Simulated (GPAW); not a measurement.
# Se K-edge XANES of TaSe2 (R-3m), part 2 of 3

Aim: the near-edge shape at the Se K edge of TaSe2 (R-3m), and what the core hole does to it.

GPAW 26.7.0; X-ray absorption from dipole matrix elements to empty bands, plane-wave PAW LDA.

So far. Step 2 (Ground state of the crystal): The mesh shows no gap, so the system is treated as a metal and the core electron is put at the Fermi level (neutral cell). Step 3 (Spectrum without a core hole, Se atom 2): Main maxima below 30 eV (height): 1.4 eV (0.97), 4.4 eV (1.12), 11.4 eV (1.36), 17.6 eV (0.85) and 25.8 eV (0.83). A K edge sees empty p states; the first features are Se p mixed into the empty d states of the Ta neighbours, and the broad ones above probably into the cations' higher empty bands.

The database entry behind the starting cell has ideal inner coordinates that were not refined, so it need not match the best structure at ambient conditions.

## Step 5: Spectrum with XCH, Se atom 2

The holes are 6.9 Å apart. In GPAW the data set carries the hole's charge, so charge=0 means a charged cell and charge=-1 a neutral one. The excited electron is kept in the cell, where it fills the lowest empty states and screens the hole. After the field has converged, empty bands are computed with the density fixed and the dipole matrix elements are summed.

xas.py

```python
import numpy as np
from ase import Atoms
from ase.parallel import parprint, paropen
from gpaw import GPAW, PW, FermiDirac, Mixer, MixerDif, setup_paths
from gpaw.test import gen
setup_paths.insert(0, '.')
gen('Se', name='fch1s', xcname='LDA', corehole=(1, 0, 1), write_xml=True)
from gpaw.mpi import world
world.barrier()

atoms = Atoms('Ta4Se8',
    cell=[[-3.437, 5.95305863, 0],
     [-3.437, -5.95305863, 0],
     [0, 3.96870575, 6.40333333]],
    scaled_positions=[[0, 0, 0],
     [0, 0.5, 0],
     [0.5, 0.5, 0],
     [0.5, 0, 0],
     [0.25, 0.75, 0.25],
     [0.25, 0.25, 0.25],
     [0.75, 0.25, 0.25],
     [0.75, 0.75, 0.25],
     [0.75, 0.25, 0.75],
     [0.75, 0.75, 0.75],
     [0.25, 0.75, 0.75],
     [0.25, 0.25, 0.75]],
    pbc=True)
atoms.calc = calc = GPAW(legacy_gpaw=True, mode=PW(430), xc='LDA', setups={4: 'fch1s'},
    kpts={'size': (3, 3, 3), 'gamma': True}, occupations=FermiDirac(0.1),
    charge=-1, mixer=Mixer(0.1, 5, 50), maxiter=150,
    convergence={'density': 0.0001}, txt='scf.txt')
energy = atoms.get_potential_energy() + calc.get_reference_energy()
ef = calc.get_fermi_level()
out = dict(energy=energy, fermi=ef, forces=atoms.get_forces().tolist())
parprint(f'all-electron energy {energy:.4f} eV, Fermi level {ef:.4f} eV')
ev = np.array([[calc.get_eigenvalues(k, s) for k in range(len(calc.get_ibz_k_points()))] for s in range(calc.get_number_of_spins())])
out['homo'], out['lumo'], out['counts'] = ev[ev < ef].max(), ev[ev > ef].min(), sorted(set((ev < ef).sum((0, 2)).tolist()))
out['filled'] = (ev[:, 0] < ef).sum(1).tolist()

from ase.units import Ha
from gpaw.xas import dipole_matrix_elements
nb = int(calc.get_number_of_electrons() / 2) + 178
top, nb = nb, nb + 8 + nb // 12
nscf = calc.fixed_density(kpts={'size': (4, 4, 4), 'gamma': True}, nbands=nb,
    convergence={'bands': top, 'eigenstates': 1e-5}, maxiter=60, txt='nscf.txt')
cell = atoms.cell.array
ops = [cell.T @ U.T @ np.linalg.inv(cell.T) for U in nscf.wfs.kd.symmetry.op_scc]
E = np.arange(-6, 34, 0.1)
fwhm = np.interp(E, [4, 25], [2.33, 3.5])
Y, X, zero, highest = 0, 0, 1e9, 1e9
for spin in range(nscf.get_number_of_spins()):
    wfs = nscf.wfs
    A = dipole_matrix_elements(wfs.setups[4])
    eps = np.zeros((wfs.kd.nibzkpts, nb))
    d = np.zeros((3, A.shape[1], wfs.kd.nibzkpts, nb), complex)
    for kpt in wfs.kpt_u:
        if kpt.s == spin and 4 in kpt.P_ani:
            eps[kpt.k] = kpt.eps_n * Ha
            d[:, :, kpt.k] = (kpt.weight * wfs.nspins / 2) ** 0.5 * np.inner(A, kpt.P_ani[4])
    world.sum(eps)
    world.sum(d)
    T = np.einsum('amkn,bmkn->abkn', d, d.conj()).real
    T = sum(np.einsum('ai,ijkn,bj->abkn', R, T, R) for R in ops) / len(ops)
    empty = eps > ef
    zero, highest = min(zero, eps[empty].min()), min(highest, eps[:, top - 1].min())
    lines = [(eps, T, empty)] if spin == 0 else lines + [(eps, T, empty)]
for eps, T, empty in lines:
    f = np.einsum('aakn->akn', T).reshape(3, -1)
    x = eps.ravel() - zero
    w = np.interp(x, E, fwhm) / 2.35482
    g = np.exp(-0.5 * ((E[:, None] - x) / w) ** 2) / (w * (2 * np.pi) ** 0.5)
    Y = Y + (f * empty.ravel()) @ g.T
    X = X + (f * ~empty.ravel()) @ g.T
out.update(E=E.round(2).tolist(), xas=Y.tolist(), xes=X.tolist(), zero=zero, valid=highest - zero, nk=len(eps), nb=nb)
for i in range(0, len(E), 10):
    parprint(f'{E[i]:7.2f}', *(f'{v:10.3e}' for v in Y[:, i]))
import json
with paropen('out.json', 'w') as f:
    json.dump(out, f)
```

Started as:

```
$ OMP_NUM_THREADS=1 mpirun -n 4 gpaw python xas.py
```

Numbers of over 12 decimals in the logs are rounded to 6 here.

The log of the run:

```text
Input parameters:
  charge: -1
  convergence: {density: 0.0001}
  kpts: {gamma: True,
         size: (3, 3, 3)}
  maxiter: 150
  mixer: {backend: pulay,
          beta: 0.1,
          method: separate,
          nmaxold: 5,
          weight: 50}
  mode: {ecut: 430.0,
         name: pw}
  occupations: {fixmagmom: False,
                name: fermi-dirac,
                width: 0.1}
  setups: {4: fch1s}

Initialize ...

[... PAW data sets ...]

Reference energy: -2211145.484899  # eV

Spin-paired calculation

[... convergence settings ...]
Symmetries present (total): 2
  [... symmetry matrices ...]

27 k-points: 3 x 3 x 3 Monkhorst-Pack grid
10 k-points in the irreducible part of the Brillouin zone
       k-points in crystal coordinates                weights
   0:     0.00000000    0.00000000    0.00000000          1/27
   1:     0.00000000    0.00000000    0.33333333          2/27
   2:     0.33333333   -0.33333333   -0.33333333          2/27
   3:     0.33333333   -0.33333333    0.00000000          2/27
   4:     0.33333333   -0.33333333    0.33333333          2/27
   5:     0.33333333    0.00000000   -0.33333333          4/27
   6:     0.33333333    0.00000000    0.00000000          4/27
   7:     0.33333333    0.00000000    0.33333333          4/27
   8:     0.33333333    0.33333333    0.00000000          2/27
   9:     0.33333333    0.33333333    0.33333333          4/27

Wave functions: Plane wave expansion
  Cutoff energy: 430.000 eV
  Number of coefficients (min, max): 5291, 5319
  Pulay-stress correction: 0.000000 eV/Ang^3 (de/decut=0.000000)
  Using FFTW library
  Wavefunction extrapolation:
    Improved wavefunction reuse through dual PAW basis

Occupation numbers: Fermi-Dirac:
  width: 0.1000  # eV

Eigensolver
   Davidson(niter=2)

Densities:
  Coarse grid: 35*35*40 grid
  Fine grid: 70*70*80 grid
  Total Charge: 0.000000

Density mixing:
  Method: separate
  Backend: pulay
  Linear mixing parameter: 0.1
  old densities: 5
  Width of damping distribution: 1.1
  Damping of long wavelength oscillations: 50

[... Hamiltonian set-up ...]
Number of atoms: 12
Number of atomic orbitals: 84
Number of bands in calculation: 65
Number of valence electrons: 101
Bands to converge: occupied

... initialized

Initializing position-dependent things.

Density initialized from atomic densities
Creating initial wave functions:
  65 bands from LCAO basis set

                 Se

           Se      Se
             Se

               Se

         Se       Se
                   Ta
            Sea      Ta

               Ta

Atomic positions and initial magnetic moments

Positions:
   0 Ta     0.000000    0.000000    0.000000    ( 0.0000,  0.0000,  0.0000)
   1 Ta    -1.718500   -2.976529    0.000000    ( 0.0000,  0.0000,  0.0000)
   2 Ta    -3.437000    0.000000    0.000000    ( 0.0000,  0.0000,  0.0000)
   3 Ta    -1.718500    2.976529    0.000000    ( 0.0000,  0.0000,  0.0000)
   4 Se    -3.437000   -1.984353    1.600833    ( 0.0000,  0.0000,  0.0000)
   5 Se    -1.718500    0.992176    1.600833    ( 0.0000,  0.0000,  0.0000)
   6 Se    -3.437000    3.968706    1.600833    ( 0.0000,  0.0000,  0.0000)
   7 Se    -5.155500    0.992176    1.600833    ( 0.0000,  0.0000,  0.0000)
   8 Se    -3.437000    5.953059    4.802500    ( 0.0000,  0.0000,  0.0000)
   9 Se    -5.155500    2.976529    4.802500    ( 0.0000,  0.0000,  0.0000)
  10 Se    -3.437000   -0.000000    4.802500    ( 0.0000,  0.0000,  0.0000)
  11 Se    -1.718500    2.976529    4.802500    ( 0.0000,  0.0000,  0.0000)

Unit cell:
           periodic     x           y           z      points  spacing
  1. axis:    yes   -3.437000    5.953059    0.000000    35     0.1625
  2. axis:    yes   -3.437000   -5.953059    0.000000    35     0.1625
  3. axis:    yes    0.000000    3.968706    6.403333    40     0.1601

  Lengths:   6.874000   6.874000   7.533479
  Angles:  117.144111  62.855889 120.000000

Effective grid spacing dv^(1/3) = 0.1749

iter:   1   -99.619668
iter:   2   -98.344537   -1.06  -1.22
iter:   3   -96.976953   -1.25  -1.27
iter:   4   -96.739229   -1.78  -1.43
iter:   5   -96.704667   -1.89  -1.58
iter:   6   -96.698184c  -2.71  -1.96
iter:   7   -96.663352c  -2.82  -2.19
iter:   8   -96.659628c  -3.40  -2.59
iter:   9   -96.658489c  -4.36  -2.82
iter:  10   -96.658032c  -4.02  -2.92
iter:  11   -96.657943c  -4.72  -3.05
iter:  12   -96.657827c  -5.20  -3.31
iter:  13   -96.657827c  -5.81  -3.52
iter:  14   -96.657833c  -5.90  -3.65
iter:  15   -96.657815c  -6.49  -4.04c
iter:  16   -96.657805c  -7.14  -4.18c
iter:  17   -96.657799c  -7.09  -4.35c
iter:  18   -96.657802c  -7.86c -4.61c

Converged after 18 iterations.

Dipole moment: (0.000000, -0.550326, -0.264556) |e|*Ang

Energy contributions relative to reference atoms: (reference = -2211145.484899)

Kinetic:       +144.029472
Potential:     -142.444765
External:        +0.000000
XC:             -96.577471
Entropy (-ST):   -0.302407
Local:           -1.513835
SIC:             +0.000000
--------------------------
Free energy:    -96.809005
Extrapolated:   -96.657802

Showing only first 2 kpts
 Kpt  Band  Eigenvalues  Occupancy
  0    48      6.49040    2.00000
  0    49      7.51035    1.89562
  0    50      7.51035    1.89562
  0    51      7.57037    1.81760

  1    48      6.67986    1.99997
  1    49      7.43024    1.95176
  1    50      7.43024    1.95176
[...]
Fermi level: 7.80027

No gap
No difference between direct/indirect transitions

Forces in eV/Ang:
  0 Ta    0.00000    0.00000   -0.02712
  1 Ta    0.59570   -0.34393   -0.42881
  2 Ta    0.00000    0.68786   -0.42881
  3 Ta   -0.59570   -0.34393   -0.42881
  4 Se    0.00000   -0.00001    1.51934
  5 Se   -0.04447    0.02568    0.61223
  6 Se    0.00000   -0.05137    0.61223
  7 Se    0.04447    0.02568    0.61223
  8 Se    0.00000    0.00001   -0.44137
  9 Se    0.05251   -0.03032   -0.53370
 10 Se    0.00000    0.06064   -0.53371
 11 Se   -0.05251   -0.03032   -0.53370
Scalar-relativistic atomic LDA calculation for Se (Selenium, Z=34)
Core hole in 1s state (1s occupation: 1.0)
600 radial gridpoints.
|------------------------------------------------|
|------------------------------------------------|
[... the atom generator's iteration count ...]

Energy contributions:
-------------------------
Kinetic:    +1992.176532
XC:           -74.936171
Potential:  -3877.301897
-------------------------
Total:      -1960.061536

state      eigenvalue         ekin         rmax
-----------------------------------------------
1s^1.0 :  -473.814066   594.491378        0.029
2s^2.0 :   -62.777713   119.273514        0.162
2p^6.0 :   -56.419235   117.661311        0.128
3s^2.0 :    -8.945456    28.579454        0.490
3p^6.0 :    -6.765340    26.386029        0.482
3d^10.0:    -2.900021    21.587394        0.429
4s^2.0 :    -1.105925     4.504829        1.414
4p^4.0 :    -0.649487     3.202895        1.619
-----------------------------------------------
(units: Bohr and Hartree)

Generating PAW setup
Kinetic energy of the core from tauc = 1992.701230
Cutoffs:
rc(s)=1.600
rc(p)=1.900
rc(d)=1.600
rc(vbar)=1.440
rc(comp)=1.600
rc(nct)=1.900

Kinetic energy of the core states: 1970.355293
Charge: 1.0
Core electrons: 27.0
Valence electrons: 6.0
Pseudo-core charge: 0.688517
Shape function alpha=3.906
Pseudo-electron charge 7.123653
state    eigenvalue         norm
--------------------------------
4s(2) :    -1.105925     1.147115
*s    :    -0.105925
4p(4) :    -0.649487     1.035227
*p    :     0.350513
*d    :     0.000000
--------------------------------

Diagonalizing with gridspacing h=0.050

state   all-electron     PAW
-------------------------------
4s:      -1.105925    -1.106630
4p:      -0.649487    -0.650084
*d:                   -0.134651
*f:                   -0.017877
-------------------------------
all-electron energy -2211242.1427 eV, Fermi level 7.8003 eV
[...]
31.00  8.646e-08  8.646e-08  1.054e-07
  32.00  9.383e-08  9.383e-08  1.027e-07
  33.00  9.493e-08  9.493e-08  9.744e-08
```

Wall time 4.3 min (4 MPI ranks of Intel Xeon Platinum 8559C (Emerald Rapids), shared host); peak memory 0.54 GiB.

The Se K spectrum, Se atom 2, excited-electron core hole (neutral cell) (energy from the lowest empty level; intensity scaled to a mean of 1 over the first 20 eV; polarised curves are means over the symmetry-equivalent atoms):

| E (eV) | isotropic | ε ⊥ c | ε ∥ c |
| --- | --- | --- | --- |
| -2.00 | 0.01 | 0.01 | 0.01 |
| -1.25 | 0.08 | 0.09 | 0.07 |
| -0.50 | 0.27 | 0.30 | 0.22 |
| 0.25 | 0.58 | 0.63 | 0.46 |
| 1.00 | 0.82 | 0.89 | 0.66 |
| 1.75 | 0.89 | 0.98 | 0.71 |
| 2.50 | 0.96 | 1.09 | 0.72 |
| 3.25 | 1.10 | 1.22 | 0.87 |
| 4.00 | 1.16 | 1.17 | 1.15 |
| 4.75 | 1.09 | 0.95 | 1.39 |
| 5.50 | 1.04 | 0.82 | 1.47 |
| 6.25 | 1.03 | 0.83 | 1.41 |
| 7.00 | 1.03 | 0.89 | 1.32 |
| 7.75 | 1.09 | 0.97 | 1.31 |
| 8.50 | 1.20 | 1.11 | 1.38 |
| 9.25 | 1.32 | 1.27 | 1.40 |
| 10.00 | 1.39 | 1.41 | 1.35 |
| 10.75 | 1.40 | 1.47 | 1.24 |
| 11.50 | 1.31 | 1.42 | 1.10 |
| 12.25 | 1.15 | 1.26 | 0.92 |
| 13.00 | 0.97 | 1.08 | 0.75 |
| 13.75 | 0.85 | 0.94 | 0.66 |
| 14.50 | 0.80 | 0.86 | 0.67 |
| 15.25 | 0.80 | 0.83 | 0.73 |
| 16.00 | 0.81 | 0.83 | 0.78 |
| 16.75 | 0.82 | 0.84 | 0.79 |
| 17.50 | 0.81 | 0.82 | 0.79 |
| 18.25 | 0.79 | 0.79 | 0.81 |
| 19.00 | 0.78 | 0.76 | 0.84 |
| 19.75 | 0.81 | 0.77 | 0.88 |
| 20.50 | 0.86 | 0.82 | 0.93 |
| 21.25 | 0.91 | 0.88 | 0.97 |
| 22.00 | 0.93 | 0.92 | 0.95 |
| 22.75 | 0.91 | 0.92 | 0.88 |
| 23.50 | 0.86 | 0.89 | 0.81 |
| 24.25 | 0.84 | 0.87 | 0.78 |
| 25.00 | 0.84 | 0.86 | 0.80 |
| 25.75 | 0.89 | 0.89 | 0.87 |
| 26.50 | 0.93 | 0.93 | 0.95 |
| 27.25 | 0.96 | 0.95 | 0.99 |
| 28.00 | 0.96 | 0.93 | 1.02 |
| 28.75 | 0.95 | 0.90 | 1.05 |
| 29.50 | 0.96 | 0.89 | 1.11 |
| 30.25 | 1.00 | 0.92 | 1.17 |
| 31.00 | 1.05 | 0.98 | 1.19 |
| 31.75 | 1.09 | 1.04 | 1.17 |

Main maxima below 30 eV (height): 3.8 eV (1.16), 10.4 eV (1.40), 16.8 eV (0.82) and 22.0 eV (0.93). 

## Step 6: Supercell without a hole, the energy reference

The cell and mesh change for the next run, so it gets a reference energy of its own.

scf.py

```python
import numpy as np
from ase import Atoms
from ase.parallel import parprint, paropen
from gpaw import GPAW, PW, FermiDirac, Mixer, MixerDif, setup_paths
from gpaw.test import gen
setup_paths.insert(0, '.')
gen('Se', name='nch1s', xcname='LDA', corehole=(1, 0, 0), write_xml=True)
from gpaw.mpi import world
world.barrier()

atoms = Atoms('Ta2Se4',
    cell=[[-1.7185, 2.97652931, 0],
     [1.7185, 2.97652931, 0],
     [0, -1.98435288, -12.80666667]],
    scaled_positions=[[0, 0, 0],
     [0.5, 0.5, 0.5],
     [0.625, 0.625, 0.875],
     [0.125, 0.125, 0.375],
     [0.875, 0.875, 0.625],
     [0.375, 0.375, 0.125]],
    pbc=True)
atoms.calc = calc = GPAW(legacy_gpaw=True, mode=PW(430), xc='LDA', setups={2: 'nch1s'},
    kpts={'size': (6, 6, 6), 'gamma': True}, occupations=FermiDirac(0.1),
    charge=0, mixer=Mixer(0.1, 5, 50), maxiter=150,
    convergence={'density': 0.0001}, txt='scf.txt')
energy = atoms.get_potential_energy() + calc.get_reference_energy()
ef = calc.get_fermi_level()
out = dict(energy=energy, fermi=ef, forces=atoms.get_forces().tolist())
parprint(f'all-electron energy {energy:.4f} eV, Fermi level {ef:.4f} eV')
ev = np.array([[calc.get_eigenvalues(k, s) for k in range(len(calc.get_ibz_k_points()))] for s in range(calc.get_number_of_spins())])
out['homo'], out['lumo'], out['counts'] = ev[ev < ef].max(), ev[ev > ef].min(), sorted(set((ev < ef).sum((0, 2)).tolist()))
out['filled'] = (ev[:, 0] < ef).sum(1).tolist()
import json
with paropen('out.json', 'w') as f:
    json.dump(out, f)
```

Started as:

```
$ OMP_NUM_THREADS=1 mpirun -n 4 gpaw python scf.py
```

The log of the run:

```text
Input parameters:
  convergence: {density: 0.0001}
  kpts: {gamma: True,
         size: (6, 6, 6)}
  maxiter: 150
  mixer: {backend: pulay,
          beta: 0.1,
          method: separate,
          nmaxold: 5,
          weight: 50}
  mode: {ecut: 430.0,
         name: pw}
  occupations: {fixmagmom: False,
                name: fermi-dirac,
                width: 0.1}
  setups: {2: nch1s}

Initialize ...

[...]
4s(2) :    -0.642093     1.095786
*s    :     0.357907
4p(4) :    -0.244602     1.027373
*p    :     0.755398
*d    :     0.000000
--------------------------------

Diagonalizing with gridspacing h=0.050

state   all-electron     PAW
-------------------------------
4s:      -0.642093    -0.642657
4p:      -0.244602    -0.244988
*d:                    0.040490
*f:                    0.073581
-------------------------------
all-electron energy -1111956.5401 eV, Fermi level 7.7081 eV
[key lines of the parts left out:]
Converged after 16 iterations.
Dipole moment: (-0.000000, 0.000000, 0.000000) |e|*Ang
Free energy:    -43.280603
Fermi level: 7.70813
```

Elapsed: 43 s, on 4 MPI ranks; peak memory 0.25 GiB; 2.9 min of CPU time.

## Step 7: Spectrum with XCH, Se atom 2

A smaller cell brings the holes closer; here they are 3.4 Å apart.

Changed against the first core-hole run: supercell atoms from 12 to 6; the field's mesh follows (3×3×3 to 6×6×6).

Edit xas.py of step 5 so:

```diff
@@ -10,21 +10,15 @@
 
-atoms = Atoms('Ta4Se8',
-    cell=[[-3.437, 5.95305863, 0],
-     [-3.437, -5.95305863, 0],
-     [0, 3.96870575, 6.40333333]],
+atoms = Atoms('Ta2Se4',
+    cell=[[-1.7185, 2.97652931, 0],
+     [1.7185, 2.97652931, 0],
+     [0, -1.98435288, -12.80666667]],
     scaled_positions=[[0, 0, 0],
-     [0, 0.5, 0],
-     [0.5, 0.5, 0],
-     [0.5, 0, 0],
-     [0.25, 0.75, 0.25],
-     [0.25, 0.25, 0.25],
-     [0.75, 0.25, 0.25],
-     [0.75, 0.75, 0.25],
-     [0.75, 0.25, 0.75],
-     [0.75, 0.75, 0.75],
-     [0.25, 0.75, 0.75],
-     [0.25, 0.25, 0.75]],
+     [0.5, 0.5, 0.5],
+     [0.625, 0.625, 0.875],
+     [0.125, 0.125, 0.375],
+     [0.875, 0.875, 0.625],
+     [0.375, 0.375, 0.125]],
     pbc=True)
-atoms.calc = calc = GPAW(legacy_gpaw=True, mode=PW(430), xc='LDA', setups={4: 'fch1s'},
-    kpts={'size': (3, 3, 3), 'gamma': True}, occupations=FermiDirac(0.1),
+atoms.calc = calc = GPAW(legacy_gpaw=True, mode=PW(430), xc='LDA', setups={2: 'fch1s'},
+    kpts={'size': (6, 6, 6), 'gamma': True}, occupations=FermiDirac(0.1),
     charge=-1, mixer=Mixer(0.1, 5, 50), maxiter=150,
@@ -41,5 +35,5 @@
 from gpaw.xas import dipole_matrix_elements
-nb = int(calc.get_number_of_electrons() / 2) + 178
+nb = int(calc.get_number_of_electrons() / 2) + 91
 top, nb = nb, nb + 8 + nb // 12
-nscf = calc.fixed_density(kpts={'size': (4, 4, 4), 'gamma': True}, nbands=nb,
+nscf = calc.fixed_density(kpts={'size': (6, 6, 6), 'gamma': True}, nbands=nb,
     convergence={'bands': top, 'eigenstates': 1e-5}, maxiter=60, txt='nscf.txt')
@@ -52,3 +46,3 @@
     wfs = nscf.wfs
-    A = dipole_matrix_elements(wfs.setups[4])
+    A = dipole_matrix_elements(wfs.setups[2])
     eps = np.zeros((wfs.kd.nibzkpts, nb))
@@ -56,5 +50,5 @@
     for kpt in wfs.kpt_u:
-        if kpt.s == spin and 4 in kpt.P_ani:
+        if kpt.s == spin and 2 in kpt.P_ani:
             eps[kpt.k] = kpt.eps_n * Ha
-            d[:, :, kpt.k] = (kpt.weight * wfs.nspins / 2) ** 0.5 * np.inner(A, kpt.P_ani[4])
+            d[:, :, kpt.k] = (kpt.weight * wfs.nspins / 2) ** 0.5 * np.inner(A, kpt.P_ani[2])
     world.sum(eps)
```

Started as:

```
$ OMP_NUM_THREADS=1 mpirun -n 4 gpaw python xas.py
```

The log of the run:

```text
Input parameters:
  charge: -1
  convergence: {density: 0.0001}
  kpts: {gamma: True,
         size: (6, 6, 6)}
  maxiter: 150
  mixer: {backend: pulay,
          beta: 0.1,
          method: separate,
          nmaxold: 5,
          weight: 50}
  mode: {ecut: 430.0,
         name: pw}
  occupations: {fixmagmom: False,
                name: fermi-dirac,
                width: 0.1}
  setups: {2: fch1s}

Initialize ...

[...]
*p    :     0.350513
*d    :     0.000000
--------------------------------

Diagonalizing with gridspacing h=0.050

state   all-electron     PAW
-------------------------------
4s:      -1.105925    -1.106630
4p:      -0.649487    -0.650084
*d:                   -0.134651
*f:                   -0.017877
-------------------------------
all-electron energy -1099285.5986 eV, Fermi level 7.9755 eV
[...]
32.00  9.348e-08  9.348e-08  1.062e-07
  33.00  8.855e-08  8.855e-08  1.058e-07
[key lines of the parts left out:]
Converged after 22 iterations.
Dipole moment: (-0.000000, -0.077012, -0.549116) |e|*Ang
Free energy:    -53.508060
Fermi level: 7.97555
```

Elapsed: 2.7 min, on 4 MPI ranks; peak memory 0.44 GiB.

These settings depart from the first run's and aren't meant as converged.

Against the first run the r.m.s. difference is 11 %. The highest intensity below 24 eV goes from 10.4 eV (1.40) to 9.6 eV (1.53).

| E (eV) | first run | this run |
| --- | --- | --- |
| -2.0 | 0.01 | 0.02 |
| -0.5 | 0.27 | 0.29 |
| 1.0 | 0.82 | 0.76 |
| 2.5 | 0.96 | 0.83 |
| 4.0 | 1.16 | 1.15 |
| 5.5 | 1.04 | 1.17 |
| 7.0 | 1.03 | 1.20 |
| 8.5 | 1.20 | 1.44 |
| 10.0 | 1.39 | 1.51 |
| 11.5 | 1.31 | 1.15 |
| 13.0 | 0.97 | 0.77 |
| 14.5 | 0.80 | 0.75 |
| 16.0 | 0.81 | 0.85 |
| 17.5 | 0.81 | 0.77 |
| 19.0 | 0.78 | 0.74 |
| 20.5 | 0.86 | 0.88 |
| 22.0 | 0.93 | 1.01 |
| 23.5 | 0.86 | 0.93 |
| 25.0 | 0.84 | 0.83 |
| 26.5 | 0.93 | 0.85 |
| 28.0 | 0.96 | 0.95 |
| 29.5 | 0.96 | 1.05 |
| 31.0 | 1.05 | 1.11 |

[end of part 2 of 3]

[Banner, clock and machine lines of the logs are left out without a mark of their own.]

[Logs are printed without paths, hosts, clocks, repeated set-up lines and the standing remarks that a program may print on its own settings, such as how far it seeks lower states.]

[Hosts, paths, dates, database ids (printed as entryN), source tags and the programs' standing remarks are cut or masked in the printed files.]

[Lists of maxima count a maximum above −3 eV only where it reaches 4 % of the highest in the window and stands out from its surroundings by 2 % of it (1.5 % where it reaches 55 %); shoulders and weaker maxima are passed over, and of the rest the first, up to two pre-edge ones and the few strongest are named.]
